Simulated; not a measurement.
# Magnetic state of CuH4Cl2O2 (Eriochalcite) from several starts, part 2 of 4

Wanted: the moments of CuH4Cl2O2 (Eriochalcite) and the energy of each order that was tried.

Plane-wave spin-polarised DFT; first run at PBEsol with U = 6 eV on Cu d; each input names its own settings.

So far, largest site moment (μB): step 2 (run 1 (ferro ++)) 0.636.

### 3. Order 2, typed as antiferro q=(0,1/2,0) +−+−

Level of this step: PBEsol with U = 6 eV on Cu d; plane-wave spin-polarised DFT, collinear, default PAW files, self-consistent single point.

Wavevectors q are in fractions of the reciprocal vectors of the first cell as typed.

Opposed moments come next; the k mesh has the same density, so that energies compare.

To compare like with like, the orbital state of the lowest run so far is carried over.

The cell is doubled to 36 atoms to hold this order.

File input.yaml:

```yaml
crystal:
  lattice:
    - [8.056, 0.0, 0.0]
    - [0.0, 7.456, 0.0]
    - [0.0, 0.0, 7.395]
  atoms:
    - { symbol: Cu, position: [0.0, 0.0, 0.0], spin: 1.0 }
    - { symbol: Cu, position: [0.0, 0.5, 0.0], spin: -1.0 }
    - { symbol: Cu, position: [0.5, 0.0, 0.5], spin: 1.0 }
    - { symbol: Cu, position: [0.5, 0.5, 0.5], spin: -1.0 }
    - { symbol: H, position: [0.3065, 0.06475, 0.0822] }
    - { symbol: H, position: [0.3065, 0.56475, 0.0822] }
    - { symbol: H, position: [0.1935, 0.06475, 0.4178] }
    - { symbol: H, position: [0.1935, 0.56475, 0.4178] }
    - { symbol: H, position: [0.1935, 0.43525, 0.5822] }
    - { symbol: H, position: [0.1935, 0.93525, 0.5822] }
    - { symbol: H, position: [0.3065, 0.43525, 0.9178] }
    - { symbol: H, position: [0.3065, 0.93525, 0.9178] }
    - { symbol: H, position: [0.6935, 0.43525, 0.9178] }
    - { symbol: H, position: [0.6935, 0.93525, 0.9178] }
    - { symbol: H, position: [0.8065, 0.43525, 0.5822] }
    - { symbol: H, position: [0.8065, 0.93525, 0.5822] }
    - { symbol: H, position: [0.8065, 0.06475, 0.4178] }
    - { symbol: H, position: [0.8065, 0.56475, 0.4178] }
    - { symbol: H, position: [0.6935, 0.06475, 0.0822] }
    - { symbol: H, position: [0.6935, 0.56475, 0.0822] }
    - { symbol: Cl, position: [0.0, 0.1902, 0.2402] }
    - { symbol: Cl, position: [0.0, 0.6902, 0.2402] }
    - { symbol: Cl, position: [0.5, 0.1902, 0.2598] }
    - { symbol: Cl, position: [0.5, 0.6902, 0.2598] }
    - { symbol: Cl, position: [0.5, 0.3098, 0.7402] }
    - { symbol: Cl, position: [0.5, 0.8098, 0.7402] }
    - { symbol: Cl, position: [0.0, 0.3098, 0.7598] }
    - { symbol: Cl, position: [0.0, 0.8098, 0.7598] }
    - { symbol: O, position: [0.239, 0.0, 0.0] }
    - { symbol: O, position: [0.239, 0.5, 0.0] }
    - { symbol: O, position: [0.261, 0.0, 0.5] }
    - { symbol: O, position: [0.261, 0.5, 0.5] }
    - { symbol: O, position: [0.761, 0.0, 0.0] }
    - { symbol: O, position: [0.761, 0.5, 0.0] }
    - { symbol: O, position: [0.739, 0.0, 0.5] }
    - { symbol: O, position: [0.739, 0.5, 0.5] }
magnetization:
  spin_polarized: true
kpoints:
  mp_grid: { grid: [4, 4, 4] }
hamiltonian:
  xc: pbesol
  hubbard:
    occupation_matrices:
      a0_more:
        matrix:
          - [0.9964, 0.0, 0.0, 0.0028, 0.0]
          - [0.0, 0.9972, 0.0, 0.0, 0.0003]
          - [0.0, 0.0, 0.9942, 0.0017, 0.0]
          - [0.0028, 0.0, 0.0017, 0.9924, 0.0]
          - [0.0, 0.0003, 0.0, 0.0, 0.9973]
      a0_less:
        matrix:
          - [0.8238, 0.0, 0.1312, 0.2351, 0.0]
          - [0.0, 0.9974, 0.0, 0.0, 0.0005]
          - [0.1312, 0.0, 0.8937, -0.1746, 0.0]
          - [0.2351, 0.0, -0.1746, 0.6795, 0.0]
          - [0.0, 0.0005, 0.0, 0.0, 0.9975]
      a1_more:
        matrix:
          - [0.9964, 0.0, 0.0, 0.0028, 0.0]
          - [0.0, 0.9972, 0.0, 0.0, -0.0003]
          - [0.0, 0.0, 0.9942, -0.0017, 0.0]
          - [0.0028, 0.0, -0.0017, 0.9924, 0.0]
          - [0.0, -0.0003, 0.0, 0.0, 0.9973]
      a1_less:
        matrix:
          - [0.8238, 0.0, -0.1312, 0.2351, 0.0]
          - [0.0, 0.9974, 0.0, 0.0, -0.0005]
          - [-0.1312, 0.0, 0.8937, 0.1746, 0.0]
          - [0.2351, 0.0, 0.1746, 0.6795, 0.0]
          - [0.0, -0.0005, 0.0, 0.0, 0.9975]
    sites:
      - { site: 0, l: d, u_eff: 6.0, starting_ns: [{ spin: up, occupation_matrix: a0_more }, { spin: down, occupation_matrix: a0_less }] }
      - { site: 1, l: d, u_eff: 6.0, starting_ns: [{ spin: up, occupation_matrix: a0_less }, { spin: down, occupation_matrix: a0_more }] }
      - { site: 2, l: d, u_eff: 6.0, starting_ns: [{ spin: up, occupation_matrix: a1_more }, { spin: down, occupation_matrix: a1_less }] }
      - { site: 3, l: d, u_eff: 6.0, starting_ns: [{ spin: up, occupation_matrix: a1_less }, { spin: down, occupation_matrix: a1_more }] }
    projectors: ortho-atomic
scf:
  occupations: { method: fermi_dirac, width: 0.05 }
  lower_state_search: "off"
checkpoint:
  write: ground.run
  compress: false
  write_wavefunctions: false
  write_every: 100000
```

The run is started by

```
$ dft run input.yaml --threads 32 --pin off --max-ram 92160MiB --backend cuda --events-out ev --progress --plain --runs-dir out --max-vram 78GiB
```

Numbers of over 12 decimals in the logs are rounded to 6 here.

The log of the run:

```text
[...]
Crystal: 36 atoms, lattice volume = 444.185 Å³
Basis set: ecut = 420 eV, 8715 PW (Γ)
Bands: 136, of which v1, the nominal top of the filled ones, is band 98 counted from 1 (97 counted from 0)
Symmetry: 8 space group operations
[...]
k-points: 27 of 64
[...]
Starting moments: Σ|m| = 4 μB on 4 of 36 sites
Starting magnetic order: antiferromagnet; a translation exchanges its spin sublattices: spin-degenerate at every k-point
[...]
the translation (0, 0.5, 0) carries every atom to within crystal.symmetry.tolerance of an atom of its element with the starting moment reversed, but both spin channels are solved: the dense algebra is the device's
SCF iter   1: F=—  HF=-39605.246982 eV  |F-HF|=—  |Δ(HF+E_count)|=         —  Δρ=8.75e-2 (↑8.75e-2 ↓8.75e-2)  dr2=1.02e2  dr2_m=8.33e0  M=0.000 μB ∫|m|=0.477 μB  β_m=0.30  ethr=3.10e-3  ⟨swp⟩=6.2  Hψ=33110  notcnv=0  defer=513
[...]
SCF iter   2: F=—  HF=-39588.041928 eV  |F-HF|=—  |Δ(HF+E_count)|=    1.72e1  Δρ=2.81e-2 (↑2.81e-2 ↓2.81e-2)  dr2=1.71e1  dr2_m=7.82e-1  M=0.000 μB ∫|m|=3.808 μB  β_m=0.30  ethr=3.10e-3  ⟨swp⟩=3.1  Hψ=15404  notcnv=0  defer=1652
[...]
spin=Collinear: Resta preconditioning applied to the charge; magnetization (m = ρ↑ − ρ↓) channel mixes plain (no charge-response kernel on spin).
SCF iter   3: F=—  HF=-39584.917799 eV  |F-HF|=—  |Δ(HF+E_count)|=    3.12e0  Δρ=1.78e-2 (↑1.78e-2 ↓1.78e-2)  dr2=6.33e0  dr2_m=3.12e-1  M=-0.000 μB ∫|m|=3.955 μB  β_m=0.30  ethr=3.10e-3  ⟨swp⟩=2.3  Hψ=12054  notcnv=0  defer=1642
[...]
SCF iter   6: F=—  HF=-39584.674842 eV  |F-HF|=—  |Δ(HF+E_count)|=   1.21e-1  Δρ=2.03e-3 (↑2.03e-3 ↓2.03e-3)  dr2=7.92e-2  dr2_m=1.47e-4  M=-0.000 μB ∫|m|=4.225 μB  β_m=0.30  ethr=2.86e-4  ⟨swp⟩=2.7  Hψ=6962  notcnv=0  defer=1626
[...]
SCF iter  11: F=—  HF=-39584.785218 eV  |F-HF|=—  |Δ(HF+E_count)|=   2.69e-5  Δρ=3.59e-5 (↑3.59e-5 ↓3.21e-5)  dr2=8.08e-6  dr2_m=2.10e-6  M=-0.000 μB ∫|m|=4.237 μB  β_m=0.67  ethr=4.57e-7  ⟨swp⟩=2.0  Hψ=10966  notcnv=0  defer=1614
[...]
SCF iter  14: F=—  HF=-39584.784845 eV  |F-HF|=—  |Δ(HF+E_count)|=   1.24e-6  Δρ=2.52e-5 (↑2.52e-5 ↓9.70e-6)  dr2=3.33e-6  dr2_m=3.09e-7  M=0.000 μB ∫|m|=4.237 μB  β_m=0.71  ethr=5.09e-10  ⟨swp⟩=3.0  Hψ=12331  notcnv=0  defer=1614
[...]
SCF iter  16: F=-39584.784845 eV  HF=-39584.784845 eV  |F-HF|=8.98e-9  |Δ(HF+E_count)|=   1.81e-7  Δρ=1.42e-6 (↑1.11e-6 ↓1.42e-6)  dr2=1.86e-8  dr2_m=2.08e-9  M=0.000 μB ∫|m|=4.237 μB  ethr=5.10e-11  ⟨swp⟩=3.3  Hψ=16765  notcnv=0
SCF 1 converged in 16 iterations: F = -39584.784845 eV  dr2 = 1.86e-8
[...]
SCF converged after 16 iterations
Magnetization: 0.0000 μB (98.0000 up, 98.0000 down)
Absolute magnetization: 4.1820 μB (∫|ρ↑−ρ↓|, with the PAW one-centre terms)
[...]
Per-site moments (μB) at R_I (Å): [(0.634640, 0.794221), (-0.634638, 0.794221), (0.634640, 0.794221), (-0.634638, 0.794221), (0.00131113, 0.390956), (-0.00131099, 0.390956), (0.00131113, 0.390956), (-0.00131099, 0.390956), (-0.00131099, 0.390956), (0.00131113, 0.390956), (-0.00131099, 0.390956), (0.00131113, 0.390956), (-0.00131099, 0.390956), (0.00131113, 0.390956), (-0.00131099, 0.3909564530 [...]
Free energy (F): -39584.784845 eV
[...]
Internal energy: -39584.784845 eV  (E = F + TS)
E sigma→0 (E₀):  -39584.784845 eV
Entropy (-TS):   -0.000000 eV (-0.000 meV/atom)
Fermi energy:    2.418433 eV
[...]
--- Specified on-site occupations, and those of the state reported ---
  electrons in the specified blocks: 37.4776 specified, 37.4819 found
  site 1 (l=d) ↑: largest change of an orbital's occupation 0.0011; electrons 4.3919 specified, 4.3932 found; spectral distance 0.0008
[...]
site 2 (l=d) ↓: largest change of an orbital's occupation 0.0011; electrons 4.3919 specified, 4.3932 found; spectral distance 0.0008
[...]
Occupation matrices written to <dir>
```

Elapsed: 3.3 s, on 1 × NVIDIA GB200 with 32 threads of Arm Neoverse V2, shared host; peak memory 1.5 GiB; 43 s of CPU time.

Site moment by element, in μB:

| element | atoms | mean | spread (r.m.s.) | least | largest |
| --- | --- | --- | --- | --- | --- |
| Cu | 4 | 0.000 | 0.635 | -0.635 | 0.635 |
| H | 16 | 0.000 | 0.001 | -0.001 | 0.001 |
| Cl | 8 | 0.000 | 0.085 | -0.085 | 0.085 |
| O | 8 | 0.000 | 0.023 | -0.023 | 0.023 |

The atoms farthest from the mean of their element:

| atom | x, y, z (Å) | site moment (μB) |
| --- | --- | --- |
| Cu1 | 0.00, 0.00, 0.00 | 0.635 |
| Cu2 | 0.00, 3.73, 0.00 | -0.635 |
| Cu3 | 4.03, 0.00, 3.70 | 0.635 |
| Cu4 | 4.03, 3.73, 3.70 | -0.635 |
| Cl21 | 0.00, 1.42, 1.78 | 0.085 |
| Cl22 | 0.00, 5.15, 1.78 | -0.085 |
| Cl23 | 4.03, 1.42, 1.92 | 0.085 |
| Cl24 | 4.03, 5.15, 1.92 | -0.085 |

The run ends antiferromagnetic, with moments up to 0.635 μB, 0.135 meV an atom below the first run in free energy.

### 4. Run 3 (antiferro +−)

A self-consistent run from these starting moments shows which magnetic state they lead to.

To compare like with like, the orbital state of the lowest run so far is carried over.

File input.yaml:

```yaml
crystal:
  lattice:
    - [8.056, 0.0, 0.0]
    - [0.0, 3.728, 0.0]
    - [0.0, 0.0, 7.395]
  atoms:
    - { symbol: Cu, position: [0.0, 0.0, 0.0], spin: 1.0 }
    - { symbol: Cu, position: [0.5, 0.0, 0.5], spin: -1.0 }
    - { symbol: H, position: [0.3065, 0.1295, 0.0822] }
    - { symbol: H, position: [0.1935, 0.1295, 0.4178] }
    - { symbol: H, position: [0.1935, 0.8705, 0.5822] }
    - { symbol: H, position: [0.3065, 0.8705, 0.9178] }
    - { symbol: H, position: [0.6935, 0.8705, 0.9178] }
    - { symbol: H, position: [0.8065, 0.8705, 0.5822] }
    - { symbol: H, position: [0.8065, 0.1295, 0.4178] }
    - { symbol: H, position: [0.6935, 0.1295, 0.0822] }
    - { symbol: Cl, position: [0.0, 0.3804, 0.2402] }
    - { symbol: Cl, position: [0.5, 0.3804, 0.2598] }
    - { symbol: Cl, position: [0.5, 0.6196, 0.7402] }
    - { symbol: Cl, position: [0.0, 0.6196, 0.7598] }
    - { symbol: O, position: [0.239, 0.0, 0.0] }
    - { symbol: O, position: [0.261, 0.0, 0.5] }
    - { symbol: O, position: [0.761, 0.0, 0.0] }
    - { symbol: O, position: [0.739, 0.0, 0.5] }
magnetization:
  spin_polarized: true
kpoints:
  mp_grid: { grid: [4, 8, 4] }
hamiltonian:
  xc: pbesol
  hubbard:
    occupation_matrices:
      a0_more:
        matrix:
          - [0.9964, 0.0, 0.0, 0.0028, 0.0]
          - [0.0, 0.9972, 0.0, 0.0, 0.0003]
          - [0.0, 0.0, 0.9941, 0.0017, 0.0]
          - [0.0028, 0.0, 0.0017, 0.9923, 0.0]
          - [0.0, 0.0003, 0.0, 0.0, 0.9972]
      a0_less:
        matrix:
          - [0.8246, 0.0, 0.131, 0.2346, 0.0]
          - [0.0, 0.9974, 0.0, 0.0, 0.0005]
          - [0.131, 0.0, 0.8938, -0.1747, 0.0]
          - [0.2346, 0.0, -0.1747, 0.6796, 0.0]
          - [0.0, 0.0005, 0.0, 0.0, 0.9975]
      a1_more:
        matrix:
          - [0.9964, 0.0, 0.0, 0.0028, 0.0]
          - [0.0, 0.9972, 0.0, 0.0, -0.0003]
          - [0.0, 0.0, 0.9941, -0.0017, 0.0]
          - [0.0028, 0.0, -0.0017, 0.9923, 0.0]
          - [0.0, -0.0003, 0.0, 0.0, 0.9972]
      a1_less:
        matrix:
          - [0.8246, 0.0, -0.131, 0.2346, 0.0]
          - [0.0, 0.9974, 0.0, 0.0, -0.0005]
          - [-0.131, 0.0, 0.8938, 0.1747, 0.0]
          - [0.2346, 0.0, 0.1747, 0.6796, 0.0]
          - [0.0, -0.0005, 0.0, 0.0, 0.9975]
    sites:
      - { site: 0, l: d, u_eff: 6.0, starting_ns: [{ spin: up, occupation_matrix: a0_more }, { spin: down, occupation_matrix: a0_less }] }
      - { site: 1, l: d, u_eff: 6.0, starting_ns: [{ spin: up, occupation_matrix: a1_less }, { spin: down, occupation_matrix: a1_more }] }
    projectors: ortho-atomic
scf:
  occupations: { method: fermi_dirac, width: 0.05 }
  lower_state_search: "off"
checkpoint:
  write: ground.run
  compress: false
  write_wavefunctions: false
  write_every: 100000
```

The log of the run:

```text
[...]
GPU FFT provider: cuFFT
GPU libraries: cuBLAS 13.8.1, cuFFT 12.4.0, cuSOLVER 12.3.2
[...]
Crystal: 18 atoms, lattice volume = 222.092 Å³
Basis set: ecut = 420 eV, 4331 PW (Γ)
Bands: 68, of which v1, the nominal top of the filled ones, is band 49 counted from 1 (48 counted from 0)
Symmetry: 4 space group operations
[...]
k-points: 54 of 128
[...]
Free energy (F): -19792.388676 eV
[...]
Internal energy: -19792.388676 eV  (E = F + TS)
E sigma→0 (E₀):  -19792.388676 eV
Entropy (-TS):   -0.000000 eV (-0.000 meV/atom)
Fermi energy:    2.429792 eV
[...]
--- Specified on-site occupations, and those of the state reported ---
  electrons in the specified blocks: 18.7402 specified, 18.7385 found
[...]
Occupation matrices written to <dir>
[key lines of the parts left out:]
SCF converged after 16 iterations
Magnetization: 0.0000 μB (49.0000 up, 49.0000 down)
```

Elapsed: 2.1 s, on 1 × NVIDIA GB200 with 32 threads; peak memory 1.2 GiB.

Site moment by atom:

| atom | site moment (μB) |
| --- | --- |
| Cu1 | 0.636 |
| Cu2 | -0.636 |
| H3 | 0.001 |
| H4 | -0.001 |
| H5 | -0.001 |
| H6 | 0.001 |
| H7 | 0.001 |
| H8 | -0.001 |
| H9 | -0.001 |
| H10 | 0.001 |
| Cl11 | 0.078 |
| Cl12 | -0.078 |
| Cl13 | -0.078 |
| Cl14 | 0.078 |
| O15 | 0.022 |
| O16 | -0.022 |
| O17 | 0.022 |
| O18 | -0.022 |

The run ends antiferromagnetic, with moments up to 0.636 μB, 0.0728 meV an atom above the first run in free energy.

### 5. Start 4: antiferro q=(0,0,1/2) +−+−

The density is converged from the given moments; the state reached depends on that start.

To compare like with like, the orbital state of the lowest run so far is carried over.

The cell is doubled to 36 atoms to hold this order.

File input.yaml:

```yaml
crystal:
  lattice:
    - [8.056, 0.0, 0.0]
    - [0.0, 3.728, 0.0]
    - [0.0, 0.0, 14.79]
  atoms:
    - { symbol: Cu, position: [0.0, 0.0, 0.0], spin: 1.0 }
    - { symbol: Cu, position: [0.0, 0.0, 0.5], spin: -1.0 }
    - { symbol: Cu, position: [0.5, 0.0, 0.25], spin: 1.0 }
    - { symbol: Cu, position: [0.5, 0.0, 0.75], spin: -1.0 }
    - { symbol: H, position: [0.3065, 0.1295, 0.0411] }
    - { symbol: H, position: [0.3065, 0.1295, 0.5411] }
    - { symbol: H, position: [0.1935, 0.1295, 0.2089] }
    - { symbol: H, position: [0.1935, 0.1295, 0.7089] }
    - { symbol: H, position: [0.1935, 0.8705, 0.2911] }
    - { symbol: H, position: [0.1935, 0.8705, 0.7911] }
    - { symbol: H, position: [0.3065, 0.8705, 0.4589] }
    - { symbol: H, position: [0.3065, 0.8705, 0.9589] }
    - { symbol: H, position: [0.6935, 0.8705, 0.4589] }
    - { symbol: H, position: [0.6935, 0.8705, 0.9589] }
    - { symbol: H, position: [0.8065, 0.8705, 0.2911] }
    - { symbol: H, position: [0.8065, 0.8705, 0.7911] }
    - { symbol: H, position: [0.8065, 0.1295, 0.2089] }
    - { symbol: H, position: [0.8065, 0.1295, 0.7089] }
    - { symbol: H, position: [0.6935, 0.1295, 0.0411] }
    - { symbol: H, position: [0.6935, 0.1295, 0.5411] }
    - { symbol: Cl, position: [0.0, 0.3804, 0.1201] }
    - { symbol: Cl, position: [0.0, 0.3804, 0.6201] }
    - { symbol: Cl, position: [0.5, 0.3804, 0.1299] }
    - { symbol: Cl, position: [0.5, 0.3804, 0.6299] }
    - { symbol: Cl, position: [0.5, 0.6196, 0.3701] }
    - { symbol: Cl, position: [0.5, 0.6196, 0.8701] }
    - { symbol: Cl, position: [0.0, 0.6196, 0.3799] }
    - { symbol: Cl, position: [0.0, 0.6196, 0.8799] }
    - { symbol: O, position: [0.239, 0.0, 0.0] }
    - { symbol: O, position: [0.239, 0.0, 0.5] }
    - { symbol: O, position: [0.261, 0.0, 0.25] }
    - { symbol: O, position: [0.261, 0.0, 0.75] }
    - { symbol: O, position: [0.761, 0.0, 0.0] }
    - { symbol: O, position: [0.761, 0.0, 0.5] }
    - { symbol: O, position: [0.739, 0.0, 0.25] }
    - { symbol: O, position: [0.739, 0.0, 0.75] }
magnetization:
  spin_polarized: true
kpoints:
  mp_grid: { grid: [4, 8, 2] }
hamiltonian:
  xc: pbesol
  hubbard:
    occupation_matrices:
      a0_more:
        matrix:
          - [0.9964, 0.0, 0.0, 0.0028, 0.0]
          - [0.0, 0.9972, 0.0, 0.0, 0.0003]
          - [0.0, 0.0, 0.9941, 0.0017, 0.0]
          - [0.0028, 0.0, 0.0017, 0.9923, 0.0]
          - [0.0, 0.0003, 0.0, 0.0, 0.9972]
      a0_less:
        matrix:
          - [0.8246, 0.0, 0.131, 0.2346, 0.0]
          - [0.0, 0.9974, 0.0, 0.0, 0.0005]
          - [0.131, 0.0, 0.8938, -0.1747, 0.0]
          - [0.2346, 0.0, -0.1747, 0.6796, 0.0]
          - [0.0, 0.0005, 0.0, 0.0, 0.9975]
      a1_more:
        matrix:
          - [0.9964, 0.0, 0.0, 0.0028, 0.0]
          - [0.0, 0.9972, 0.0, 0.0, -0.0003]
          - [0.0, 0.0, 0.9941, -0.0017, 0.0]
          - [0.0028, 0.0, -0.0017, 0.9923, 0.0]
          - [0.0, -0.0003, 0.0, 0.0, 0.9972]
      a1_less:
        matrix:
          - [0.8246, 0.0, -0.131, 0.2346, 0.0]
          - [0.0, 0.9974, 0.0, 0.0, -0.0005]
          - [-0.131, 0.0, 0.8938, 0.1747, 0.0]
          - [0.2346, 0.0, 0.1747, 0.6796, 0.0]
          - [0.0, -0.0005, 0.0, 0.0, 0.9975]
    sites:
      - { site: 0, l: d, u_eff: 6.0, starting_ns: [{ spin: up, occupation_matrix: a0_more }, { spin: down, occupation_matrix: a0_less }] }
      - { site: 1, l: d, u_eff: 6.0, starting_ns: [{ spin: up, occupation_matrix: a0_less }, { spin: down, occupation_matrix: a0_more }] }
      - { site: 2, l: d, u_eff: 6.0, starting_ns: [{ spin: up, occupation_matrix: a1_more }, { spin: down, occupation_matrix: a1_less }] }
      - { site: 3, l: d, u_eff: 6.0, starting_ns: [{ spin: up, occupation_matrix: a1_less }, { spin: down, occupation_matrix: a1_more }] }
    projectors: ortho-atomic
scf:
  occupations: { method: fermi_dirac, width: 0.05 }
  lower_state_search: "off"
checkpoint:
  write: ground.run
  compress: false
  write_wavefunctions: false
  write_every: 100000
```

The log of the run:

```text
[...]
Crystal: 36 atoms, lattice volume = 444.185 Å³
Basis set: ecut = 420 eV, 8675 PW (Γ)
Bands: 136, of which v1, the nominal top of the filled ones, is band 98 counted from 1 (97 counted from 0)
Symmetry: 4 space group operations
[...]
k-points: 30 of 64 (time reversal used)
[...]
Free energy (F): -39584.783885 eV
[...]
Internal energy: -39584.783885 eV  (E = F + TS)
E sigma→0 (E₀):  -39584.783885 eV
Entropy (-TS):   -0.000000 eV (-0.000 meV/atom)
Fermi energy:    2.438530 eV
[...]
--- Specified on-site occupations, and those of the state reported ---
  electrons in the specified blocks: 37.4804 specified, 37.4815 found
[...]
Occupation matrices written to <dir>
[key lines of the parts left out:]
SCF converged after 16 iterations
Magnetization: -0.0000 μB (98.0000 up, 98.0000 down)
```

It took 5.9 s on 1 × NVIDIA GB200 with 32 threads; peak memory 1.5 GiB; 36 s of CPU time.

The run ends antiferromagnetic, with moments up to 0.635 μB, 0.109 meV an atom below the first run in free energy.

(Continued in part 3 of 4.)

[Logs and program files are shortened in this print: banners, set-up blocks, solver, clock and traceback lines can be left out without a mark of their own.]

[Logs are printed without paths, hosts, clocks, repeated set-up lines and the standing remarks that a program may print on its own settings, such as how far it seeks lower states.]

[Hosts, paths, dates, database ids (printed as entryN), source tags and the programs' standing remarks are cut or masked in the printed files.]

[Where a cell is said to come from a database of computed structures, the database is the Materials Project.]
